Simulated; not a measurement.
# The valence band of DyRuAsO as photoemission sees it, part 5 of 5

What would valence photoemission of DyRuAsO look like, and what sets its shape?

DFT, PBE, plane-wave PAW, default files, scalar-relativistic (the session's first sound run).

So far, absolute magnetization (μB): step 2 (self-consistent run, DOS and bands, PBE) 9.83; step 3 (with spin–orbit coupling, PBE spin-orbit) 9.61; step 4 (antiparallel moments, PBE+U) 10.1.

In doubt: a part-filled 4f shell, where there is one, can sit in one of many states, so energies may not be the lowest and differences between runs may mislead; derivatives with an open 4f shell can jump between states, which bears on forces and vibrations.

### 6. With r²SCAN

This step: DFT, r2SCAN, plane-wave PAW, default files, scalar-relativistic.

The run is repeated with r²SCAN on the same cell, to see how much the levels hang on the functional.

The input, input.yaml:

```yaml
crystal:
  lattice:
    - [4.01728, 0.0, 0.0]
    - [0.0, 4.01728, 0.0]
    - [0.0, 0.0, 8.03272]
  atoms:
    - { symbol: Dy, position: [0.0, 0.5, 0.86843], spin: 5.0 }
    - { symbol: Dy, position: [0.5, 0.0, 0.13157], spin: 5.0 }
    - { symbol: Ru, position: [0.5, 0.5, 0.5], spin: 1.0 }
    - { symbol: Ru, position: [0.0, 0.0, 0.5], spin: 1.0 }
    - { symbol: As, position: [0.0, 0.5, 0.33253] }
    - { symbol: As, position: [0.5, 0.0, 0.66747] }
    - { symbol: O, position: [0.5, 0.5, 0.0] }
    - { symbol: O, position: [0.0, 0.0, 0.0] }
magnetization:
  spin_polarized: true
kpoints:
  mp_grid: { grid: [6, 6, 4] }
  band_path:
    path:
      - [[0.0, 0.0, 0.0], [0.0, 0.5, 0.0], [0.5, 0.5, 0.0], [0.0, 0.0, 0.0], [0.0, 0.0, 0.5], [0.0, 0.5, 0.5], [0.5, 0.5, 0.5], [0.0, 0.0, 0.5]]
      - [[0.0, 0.5, 0.0], [0.0, 0.5, 0.5]]
      - [[0.5, 0.5, 0.0], [0.5, 0.5, 0.5]]
    npoints: 10
scf:
  occupations: { method: fermi_dirac, width: 0.02 }
  n_extra_bands: 20
hamiltonian:
  xc: r2scan
  pseudopotentials: { kind: paw }
output:
  forces: true
  stress: true
  dos:
    projected: true
    de: 0.05
    e_range: [-30, 12]
    nscf_kmesh: { grid: [10, 10, 6] }
  fatbands: true
```

The run is started by

```console
> dft run input.yaml --threads 4 --pin off --max-ram 8192MiB --backend cpu --events-out ev --progress --plain --runs-dir out
```

Numbers of over 12 decimals in the logs are rounded to 6 here.

Log:

```text
[...]
Crystal: 8 atoms, lattice volume = 129.636 Å³
Basis set: ecut = 500 eV, 3301 PW (Γ), exchange–correlation on 120×120×240 points (64 copies of the dense FFT grid, shifted against one another)
Bands: 77, of which v1, the nominal top of the filled ones, is band 57 counted from 1 (56 counted from 0)
Symmetry: 16 space group operations
[...]
k-points: 30 of 144
[...]
Starting moments: Σ|m| = 12 μB on 4 of 8 sites
[...]
SCF iter   1: F=—  HF=-43895.120038 eV  |F-HF|=—  |Δ(HF+E_count)|=         —  Δρ=5.79e-2 (↑5.79e-2 ↓4.87e-2)  dr2=2.43e1  dr2_τ=2.08e-1  dr2_m=1.61e-1  M=10.395 μB ∫|m|=10.638 μB  β_m=1.00  ethr=3.10e-3  ⟨swp⟩=5.7  Hψ=15726  notcnv=0  defer=71
[...]
SCF iter  44: F=-43895.014221 eV  HF=-43895.014221 eV  |F-HF|=5.18e-8  |Δ(HF+E_count)|=   4.72e-9  Δρ=4.88e-6 (↑2.78e-6 ↓4.88e-6)  dr2=6.08e-8  dr2_τ=4.94e-10  dr2_m=9.83e-9  M=9.935 μB ∫|m|=9.984 μB  ethr=2.62e-12  ⟨swp⟩=7.2  Hψ=19490  notcnv=0
SCF 1 converged in 44 iterations: F = -43895.014221 eV  dr2 = 6.08e-8
[...]
Symmetry: 4 space group operations
k-points: 56 of 144
[...]
SCF iter   5: F=-43895.014221 eV  HF=-43895.014221 eV  |F-HF|=1.26e-9  |Δ(HF+E_count)|=   3.24e-8  Δρ=6.79e-7 (↑2.96e-7 ↓6.79e-7)  dr2=1.43e-9  dr2_τ=1.45e-11  dr2_m=1.01e-10  M=9.934 μB ∫|m|=9.983 μB  ethr=8.77e-11  ⟨swp⟩=2.0  Hψ=21313  notcnv=0
[...]
k-points: 48 of 144 (time reversal used)
[...]
SCF iter   5: F=-43895.014221 eV  HF=-43895.014221 eV  |F-HF|=7.70e-9  |Δ(HF+E_count)|=   5.23e-9  Δρ=1.53e-6 (↑4.00e-7 ↓1.53e-6)  dr2=7.81e-9  dr2_τ=1.79e-11  dr2_m=6.36e-10  M=9.934 μB ∫|m|=9.983 μB  ethr=8.77e-11  ⟨swp⟩=1.0  Hψ=15170  notcnv=0
[...]
this state was not tested for a lower state beside it, because the mixer in use, unlike msr1, does not test its closes by its own steps (another_mixer; see scf.mixing.algorithm and scf.lower_state_search)
[...]
SCF converged after 44 iterations
Magnetization: 9.9347 μB (61.9673 up, 52.0327 down)
Absolute magnetization: 9.9774 μB (∫|ρ↑−ρ↓|, with the PAW one-centre terms)
[...]
Per-site moments (μB) at R_I (Å): [(4.851223, 0.936257), (4.851223, 0.936257), (0.025236, 0.997219), (0.025236, 0.997219), (-0.00211719, 0.997219), (-0.00211719, 0.997219), (0.016137, 0.936257), (0.016137, 0.936257)]
Free energy (F): -43895.014221 eV
[...]
Internal energy: -43895.005577 eV  (E = F + TS)
E sigma→0 (E₀):  -43895.009899 eV
Entropy (-TS):   -0.008643 eV (-1.080 meV/atom)
Fermi energy:    15.388290 eV
[...]
--- Forces (eV/Å), atoms counted from 1 ---
  atom   1  Dy     0.00000000     0.00000000     0.24071112
  atom   2  Dy    -0.00000000     0.00000000    -0.24071112
  atom   3  Ru    -0.00000000     0.00000000     0.00000000
  atom   4  Ru     0.00000000     0.00000000    -0.00000000
  atom   5  As    -0.00000000     0.00000000     0.28324615
  atom   6  As     0.00000000     0.00000000    -0.28324615
  atom   7  O     -0.00000000     0.00000000     0.00000000
  atom   8  O      0.00000000     0.00000000    -0.00000000
  max |Σ_I F_I| component: 0.00e0 eV/Å
--- Stress (GPa, compression-positive) ---
        0.486955      -0.000000       0.000000
       -0.000000       0.486955       0.000000
        0.000000       0.000000       0.304853
  P = ⅓ Tr σ = 0.4263 GPa (4.263 kbar)
--- Band table (eV; the first three rows and the last of 60) ---
  k-point 0 ↑: bands = [... 53 lower, 12.4873, 12.4873, 12.4970, 12.4970, 14.1244, 14.9704, 15.6077, 15.6869, ... 16 higher]
  k-point 1 ↑: bands = [... 53 lower, 12.2664, 12.2664, 12.7010, 12.7010, 14.2172, 15.0414, 15.6068, 15.7114, ... 16 higher]
  k-point 2 ↑: bands = [... 53 lower, 12.1671, 12.1671, 12.7825, 12.7825, 14.3154, 15.0933, 15.6058, 15.7368, ... 16 higher]
  k-point 29 ↓: bands = [... 53 lower, 14.9760, 15.7205, 15.7205, 16.0459, 16.0459, 16.3520, 16.3520, 17.4219, ... 16 higher]
```

Wall time 18 min (4 threads of Arm Neoverse N1, shared host); peak memory 4 GiB.

This step gave:

```
free energy             : -43895.0142 eV
energy at zero smearing : -43895.0099 eV
smearing term TS        : 0.008643 eV
Fermi energy            : 15.39 eV
magnetization           : 9.935 μB
absolute magnetization  : 9.977 μB
site moments            : 4.851, 4.851, 0.02524, 0.02524, -0.002117, -0.002117, 0.01614, 0.01614 μB
symmetry operations     : 16
pressure                : 0.4263 GPa
DOS at the Fermi level  : 3.492 states/eV/cell
```

The electronic bands at the labelled points (eV, zero at the Fermi level; # counts the bands kept):

```csv
point,up #32,up #33,up #35,up #36,down #22,down #23,down #25,down #26
Γ,0.24,0.32,1.28,1.85,0.01,0.19,0.28,0.28
halfway,-0.56,-0.48,1.76,1.92,-0.54,-0.48,0.10,0.19
X,-1.71,-1.01,1.90,1.90,-1.21,-0.99,0.23,0.23
halfway,-1.69,-0.86,0.66,0.66,-1.23,-0.82,0.22,0.22
M,-2.07,-0.85,-0.40,-0.40,-1.25,-0.79,-0.39,-0.39
halfway,-0.90,-0.80,1.34,1.74,-0.84,-0.77,0.08,0.21
Γ,0.24,0.32,1.28,1.85,0.01,0.19,0.28,0.28
halfway,0.24,0.34,1.23,1.85,0.02,0.18,0.35,0.35
Z,0.24,0.37,1.27,1.85,0.02,0.16,0.44,0.44
halfway,-0.59,-0.53,1.85,2.13,-0.55,-0.49,0.07,0.18
R,-1.70,-1.18,2.08,2.08,-1.22,-1.08,0.17,0.17
halfway,-1.62,-0.89,0.46,0.46,-1.21,-0.86,0.17,0.17
A,-1.98,-0.95,-0.40,-0.40,-1.28,-0.83,-0.39,-0.39
halfway,-0.84,-0.80,1.07,1.56,-0.77,-0.76,0.06,0.24
Z,0.24,0.37,1.27,1.85,0.02,0.16,0.44,0.44
jump to X,-1.71,-1.01,1.90,1.90,-1.21,-0.99,0.23,0.23
halfway,-1.71,-1.09,1.99,1.99,-1.22,-1.04,0.19,0.19
R,-1.70,-1.18,2.08,2.08,-1.22,-1.08,0.17,0.17
jump to M,-2.07,-0.85,-0.40,-0.40,-1.25,-0.79,-0.39,-0.39
halfway,-2.02,-0.90,-0.40,-0.40,-1.26,-0.81,-0.39,-0.39
A,-1.98,-0.95,-0.40,-0.40,-1.28,-0.83,-0.39,-0.39
```

Of the projections kept (Dy s, Dy d, Dy f, Ru s, Ru d, As s, As p, O s, O p, not projected), the largest for each band there; the rest of the weight can lie on other orbitals:

```csv
point,up #32,up #33,up #35,up #36,down #22,down #23,down #25,down #26
Γ,Ru d 0.99,Ru d 0.66,As p 0.26,Ru d 1.00,Dy f 0.98,Dy f 0.90,Ru d 0.56,Ru d 0.56
X,Ru d 0.91,Ru d 0.73,Ru d 0.29,Ru d 0.29,Dy f 0.94,Ru d 0.60,Dy f 0.91,Dy f 0.91
M,As p 0.75,Ru d 0.62,Ru d 0.99,Ru d 0.99,Dy f 0.99,Ru d 0.59,Ru d 0.98,Ru d 0.98
Γ,Ru d 0.99,Ru d 0.66,As p 0.26,Ru d 1.00,Dy f 0.98,Dy f 0.90,Ru d 0.56,Ru d 0.56
Z,Ru d 0.99,Ru d 0.63,As p 0.37,Ru d 1.00,Dy f 0.95,Dy f 0.90,Ru d 0.61,Ru d 0.61
R,Ru d 0.92,Ru d 0.79,As p 0.36,As p 0.36,Dy f 0.95,Ru d 0.55,Dy f 0.94,Dy f 0.94
```

Maxima picked by a test of local sharpness, so broad peaks and shoulders can be missing; peaks within 0.45 eV of a curve's cut are left out. Valence peaks, by row:

```csv
photon energy (eV),binding energy (eV),height (% of the maximum within 13 eV),main shell,its share (%)
21.2,5.05,94.64,O 2p,44.63
21.2,3.65,100,O 2p,40.17
21.2,1,62.47,Ru 4d,78.23
100,22.45,4.263,Dy 5p,80.85
100,18.8,17.22,O 2s,97.06
100,11.75,4.946,As 4s,86.94
100,5.2,100,Dy 4f,76.74
100,3.8,64.35,Dy 4f,65.85
100,1.25,44.63,Dy 4f,93.35
1487,24.25,35.56,Dy 5p,98.69
1487,22.45,34.86,Dy 5p,99.25
1487,18.8,10.41,O 2s,87.6
1487,11.75,13.6,As 4s,77.77
1487,5.25,100,Dy 4f,87.38
1487,3.8,65.64,Dy 4f,73.23
1487,1.25,66.11,Dy 4f,71.48
5415,24.25,339.2,Dy 5p,99.56
5415,22.45,333.7,Dy 5p,99.75
5415,18.8,34.02,O 2s,82.43
5415,11.75,100,As 4s,91.68
5415,5.25,96.69,Dy 4f,64.91
5415,3.75,72.58,Dy 4f,47.2
5415,1.2,66.76,Dy 4f,50.01
8048,24.25,330.6,Dy 5p,99.65
8048,22.45,325.4,Dy 5p,99.8
8048,18.8,26.23,O 2s,80.33
8048,11.75,100,As 4s,93.55
8048,5.25,50.91,Dy 4f,52.59
8048,3.75,39.59,Dy 4f,36.91
8048,1.2,34.3,Dy 4f,41.53
```

Spectra as before, but with a recipe of its own (widths, and in some runs the light), which changes peak heights and what is resolved: Gaussian 0.6 eV, Lorentzian 0.2 eV plus 0 times the binding energy, linear light, analyser at 10°, Fermi edge at 300 K; some photon energies differ too.

Side by side:

```csv
quantity,this run,base run,difference
DOS at the Fermi level (states/eV/cell),3.4916,6.0632,-2.57
```

### 7. With LDA

This step: DFT, LDA, plane-wave PAW, default files, scalar-relativistic.

The run is repeated with LDA on the same cell, to see how much the levels hang on the functional.

input.yaml, as its differences from that of step 6:

```diff
@@ -28,3 +28,3 @@
 hamiltonian:
-  xc: r2scan
+  xc: lda
   pseudopotentials: { kind: paw }
```

Log:

```text
Dy: projections on atomic orbitals take those of the free atom [Kr 4d10] 4f10 5s2 5p6 5d0 6s2, of charge +0.00 (hamiltonian.pseudopotentials.projection_atoms); the dataset's partial waves leave at most 3.1e-4 of an orbital's norm unspanned inside its sphere
scf.n_extra_bands = 20 over 57 filled bands (N_el = 114.0): the run solves 77 bands
Engine: dft, aarch64-unknown-linux-gnu
Pseudopotentials: kind: paw
Pseudopotential: Dy, paw, valence charge 20, recommended cutoff 420 eV (normal), Dy.paw
Pseudopotential: Ru, paw, valence charge 16, recommended cutoff 420 eV (normal), Ru.paw
Pseudopotential: As, paw, valence charge 15, recommended cutoff 420 eV (normal), As.paw
Pseudopotential: O, paw, valence charge 6, recommended cutoff 420 eV (normal), O.paw
Functional definition: SPW92
  exchange = slater_x
  correlation = pw_c
Crystal: 8 atoms, lattice volume = 129.636 Å³
Basis set: ecut = 420 eV, 2547 PW (Γ)
Bands: 77, of which v1, the nominal top of the filled ones, is band 57 counted from 1 (56 counted from 0)
Symmetry: 16 space group operations
Space group: P4/nmm (ITA 129), of the structure as read, at distance tolerance 5.1e-5 Å
Magnetic group: BNS 129.411 (UNI 1071), of the structure as read, at distance tolerance 5.1e-5 Å
k-points: 30 of 144
Non-local potential: Dy, projectors of the file, l = 0: 3, l = 1: 2, l = 2: 2, l = 3: 3
Non-local potential: Ru, projectors of the file, l = 0: 3, l = 1: 2, l = 2: 2, l = 3: 1
Non-local potential: As, projectors of the file, l = 0: 2, l = 1: 2, l = 2: 3, l = 3: 1
Non-local potential: O, projectors of the file, l = 0: 2, l = 1: 2, l = 2: 1
PAW form: soft (Blöchl's): semilocal exchange-correlation on the pseudo side does not see the compensation charge
PAW frozen core: Dy, regenerated for the run's functional, and the local potential with it (the file was generated under x = pbe(κ = 0.804, μ = 0.219515), c = pbe(β = 0.066725))
PAW frozen core: Ru, regenerated for the run's functional, and the local potential with it (the file was generated under x = pbe(κ = 0.804, μ = 0.219515), c = pbe(β = 0.066725))
PAW frozen core: As, regenerated for the run's functional, and the local potential with it (the file was generated under x = pbe(κ = 0.804, μ = 0.219515), c = pbe(β = 0.066725))
PAW frozen core: O, regenerated for the run's functional, and the local potential with it (the file was generated under x = pbe(κ = 0.804, μ = 0.219515), c = pbe(β = 0.066725))
PAW one-centre angular grid: Dy, 590 points (default); XC on 64 Gauss nodes
PAW one-centre angular grid: Ru, 590 points (default); XC on 64 Gauss nodes
PAW one-centre angular grid: As, 590 points (default); XC on 64 Gauss nodes
PAW one-centre angular grid: O, 110 points (default); XC on 64 Gauss nodes
[...]
SCF 1 converged in 30 iterations: F = -42964.797826 eV  dr2 = 1.89e-8
[...]
Symmetry: 4 space group operations
k-points: 39 of 144 (time reversal used)
[...]
spin=Collinear: Kerker preconditioning applied to the charge; magnetization (m = ρ↑ − ρ↓) channel mixes plain (no charge-response kernel on spin).
[...]
Step cancelled. What follows is not a result of the run: it is the report of the last solve that finished, which converged after 30 SCF iterations.
Magnetization: 9.7042 μB (61.8521 up, 52.1479 down)
Absolute magnetization: 9.8727 μB (∫|ρ↑−ρ↓|, with the PAW one-centre terms)
Spin contamination: 0.2087 ħ² per cell (⟨S²⟩ above its minimum at these occupations)
Per-site moments (μB) at R_I (Å): [(4.726934, 0.936257), (4.726934, 0.936257), (-0.012041, 0.997219), (-0.012041, 0.997219), (0.012296, 0.997219), (0.012296, 0.997219), (0.059520, 0.936257), (0.059520, 0.936257)]
Free energy (F): -42964.797826 eV
Harris-Foulkes:  -42964.797826 eV  (|F-HF|=1.85e-8)
Internal energy: -42964.760042 eV  (E = F + TS)
E sigma→0 (E₀):  -42964.778934 eV
Entropy (-TS):   -0.037785 eV (-4.723 meV/atom)
Fermi energy:    14.932801 eV
--- Per-component energies (eV) ---
  E_band       = -527.412886
  E_kinetic    = 2337.062000
  E_local      = -13251.633828  (includes V_loc(G=0)·N_el)
  E_nonlocal   = 1014.824211
  E_hartree    = 5679.993782
  E_xc         = -1053.144497
  E_vxc        = -1253.889712  (∫ρ·V_xc dr)
  E_paw        = -23867.481445  (= ΣΔE_a)
  E_vpaw       = -733.772434  (= ΣTr[D̂ρ^β])
  E_aug_tail   = 0.004513  (compensation charges beyond the density's cutoff)
  E_ewald      = -13833.021491
  E_core_change = 8.636714  (= ΣΔE_core)
  E_smearing   = -0.037785  (= −TS)
  E_closure    = -0.000000  (closes the sum)
  Σ components = -42964.797826   (vs F -42964.797826, Δ=0.00e0)
--- Forces (eV/Å), atoms counted from 1 ---
  atom   1  Dy     0.00000000     0.00000000     0.65628505
  atom   2  Dy    -0.00000000     0.00000000    -0.65628505
  atom   3  Ru    -0.00000000     0.00000000     0.00000000
  atom   4  Ru     0.00000000     0.00000000     0.00000000
  atom   5  As    -0.00000000     0.00000000     0.40149386
  atom   6  As     0.00000000     0.00000000    -0.40149386
  atom   7  O     -0.00000000     0.00000000     0.00000000
  atom   8  O      0.00000000     0.00000000    -0.00000000
  max |Σ_I F_I| component: 2.78e-16 eV/Å
--- Stress (GPa, compression-positive) ---
       -7.675187      -0.000000       0.000000
       -0.000000      -7.675187       0.000000
        0.000000       0.000000      -5.938808
  P = ⅓ Tr σ = -7.0964 GPa (-70.964 kbar)
--- Band table (eV; the first three rows and the last of 60) ---
  k-point 0 ↑: bands = [... 53 lower, 12.3600, 12.3600, 12.5332, 12.5332, 13.8508, 14.6547, 15.2775, 15.2954, ... 16 higher]
  k-point 1 ↑: bands = [... 53 lower, 12.2535, 12.2535, 12.6346, 12.6346, 13.9451, 14.7013, 15.2769, 15.3205, ... 16 higher]
  k-point 2 ↑: bands = [... 53 lower, 12.1873, 12.1873, 12.6953, 12.6953, 14.0447, 14.7229, 15.2761, 15.3465, ... 16 higher]
  k-point 29 ↓: bands = [... 53 lower, 14.8987, 15.0504, 15.0504, 15.0883, 15.0883, 15.2795, 15.2795, 15.3511, ... 16 higher]
End of that report.
Error: SIGTERM received: cancelled by the caller after 6 completed SCF iterations
```

The job ended after 2.3 min (4 threads; peak memory 0.97 GiB).

The run was cut off at its time limit.

The program's message: “Error: SIGTERM received: cancelled by the caller after 6 completed SCF iterations”

### 8. Outcome

| Item | Value |
| --- | --- |
| least gap on the mesh and the path | under 0.05 eV or none |
| strongest listed peak within 13 eV of the zero, at 1486.7 eV | 3.8 eV binding, mostly Dy 4f |
| strongest listed peak within 13 eV of the zero, at 21.2 eV | 3.3 eV binding, led by Ru 4d |
| Dy 4f centre of the filled part | -2.81 eV (9.3 states an atom) |
| Ru 4d centre of the filled part | -2.57 eV (7.5 states an atom) |
| PBE (10 min on 4 threads) | no clear gap, highest Al Kα peak within 13 eV at 3.8 eV (Dy 4f) |
| spin–orbit (23 min on 4 threads) | no clear gap, highest Al Kα peak within 13 eV at 3.6 eV (Dy 4f) |
| antiparallel start, +U, ending at a net 0.0 μB (16 min on 4 threads) | no clear gap, highest Al Kα peak within 13 eV at 8.6 eV (Dy 4f) |
| r²SCAN (18 min on 4 threads) | no clear gap, highest Al Kα peak within 13 eV at 5.2 eV (Dy 4f) |

**Reading.** DyRuAsO is without a gap at the base level, and its valence spectrum changes with photon energy as the shells' cross sections do. At 21.2 eV the valence spectrum has its highest listed peaks within 10.8 eV at 0.8 eV (Ru 4d), 3.3 eV (mixed, Ru 4d leading) and 4.5 eV (mixed, O 2p leading). At 1486.7 eV the valence spectrum has its highest listed peaks within 13 eV at 0.3 eV (Dy 4f), 2.8 eV (Dy 4f) and 3.8 eV (Dy 4f). The shell named is the one with most of the intensity, cross sections included, not always the one with most states there. At 21.2 eV the area is led by Ru 4d (56 %), at 8047.8 eV by Dy 5p (68 %), a shell that the model's window at 21.2 eV leaves out. Kohn–Sham levels aren't quasiparticle energies, so peak positions are approximate. Each run has its own recipe for the spectra (widths, photon energies, in some runs the light), so peak heights and places can differ between runs for that reason too. The state is magnetic, reached from one typed start. Band theory can't give the multiplets or the screened and unscreened peaks that open f shells show in photoemission, so the f part is a rough guide.

[Logs are printed without paths, hosts, clocks, repeated set-up lines and the standing remarks that a program may print on its own settings, such as how far it seeks lower states.]

[Hosts, paths, dates, database ids (printed as entryN), source tags and the programs' standing remarks are cut or masked in the printed files.]

[Maps of the electrostatic potential energy from the program leave out the sawtooth potential of an applied field or a dipole correction, so their vacuum need not be flat; work functions include it.]

[Peak lists hold at most the 14 tallest peaks of each spectrum; further lines can be left out.]
